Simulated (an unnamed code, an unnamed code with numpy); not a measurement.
## SnO2: Seebeck coefficient, 300 K against p-type doping, fitted and tested on a withheld row

System: SnO2, 4 Sn and 8 O in the cell, space group R-3m. Cell as run: a = 5.764, b = 5.764, c = 5.764 Å, angles 67.7, 67.7, 67.7°, 12 atoms. From the study “Band extrema and thermoelectric coefficients of SnO2”.

Method: DFT PBEsol, scalar-relativistic, plane waves, PAW; PAW set soft_1 (unnamed code). Settings shared by all rows: cutoff 600 eV. Semilocal functionals usually give gaps that are too small, and light masses that are too light along with them. Spin–orbit coupling is left out, which can shift and split bands of the heavier elements.

Boltzmann transport in rigid bands with a constant relaxation time, without phonon drag. Mean of the diagonal.

Results; the value marked ? is withheld:

```csv
p-type doping (cm⁻³),"Seebeck coefficient, 300 K (μV/K)"
1.000e17,?
1.000e18,866.2
3.000e18,771.6
1.000e19,667.8
3.000e19,573.1
1.000e20,469.3
3.000e20,374.5
1.000e21,270.1
```

**Question.** Fit the rows given and predict the Seebeck coefficient, 300 K at p-type doping = 1.000e17 cm⁻³.

**Law.** For a non-degenerate semiconductor the Seebeck coefficient moves by (k/e) ln 10 = 198 μV/K for each decade of carriers, a straight line in log10 n. Only rows with |S| over 200 μV/K (a picked bound, near the onset of degeneracy) and past any maximum of |S| are used. In symbols, S = c0 + c1 log10 n, with Seebeck coefficient, 300 K in μV/K.

**Fit.** Least squares on 7 rows: the means are 19.4901 for log10 n and 570.371 for the value; the sums about the means are Sxx = 7.00091 and Sxy = -1390.69. So c1 = Sxy/Sxx = -198.644 and c0 = 570.371 − c1 × 19.4901 = 4441.97.

```csv
p-type doping (cm⁻³),log10 n,computed,fit,computed − fit
1.000e18,18,866.2,866.38,-0.18
3.000e18,18.477,771.6,771.62,-0.02
1.000e19,19,667.8,667.73,0.07
3.000e19,19.477,573.1,572.98,0.12
1.000e20,20,469.3,469.09,0.21
3.000e20,20.477,374.5,374.34,0.16
1.000e21,21,270.1,270.45,-0.35
```

The slope is -199 μV/K a decade, 100 % of the non-degenerate 198.

**Prediction.** At p-type doping = 1.000e17 cm⁻³, log10 n = 17, so the law predicts 1065.02 μV/K. The computed value is 1064.7 μV/K, 0.32 below the prediction (under 0.1 % of it). The row lies beyond the fitted rows, so this is an extrapolation. The miss is 1.7 times the rms residual of the fit, 0.19.

Measured cost of this study's runs, whether or not they are used above (unnamed code, PBEsol, SnO2, 12 atoms, k-mesh 6×6×6, cutoff 600 eV), all on 4 threads of Arm Neoverse V1, shared host:

| run | dense mesh | runs | wall time |
| --- | --- | --- | --- |
| SCF | – | 1 | 15 s |
| cell relaxation | – | 2 | 83 to 96 s each |
| SCF, dense-mesh levels and bands, from a saved state | 12×12×12 | 1 | 55 s |
| SCF and states at listed k-points, from a saved state | – | 3 | 12 to 32 s each |

Each time is that of one step. Some steps read the files of earlier runs, which need not all be listed here.

[Launcher and loader lines and one remark on files are left out of these logs.]

[Logs are printed without paths, hosts, clocks, repeated set-up lines and the standing remarks that a program may print on its own settings, such as how far it seeks lower states.]

[Hosts, paths, dates, database ids (printed as entryN), source tags and the programs' standing remarks are cut or masked in the printed files.]
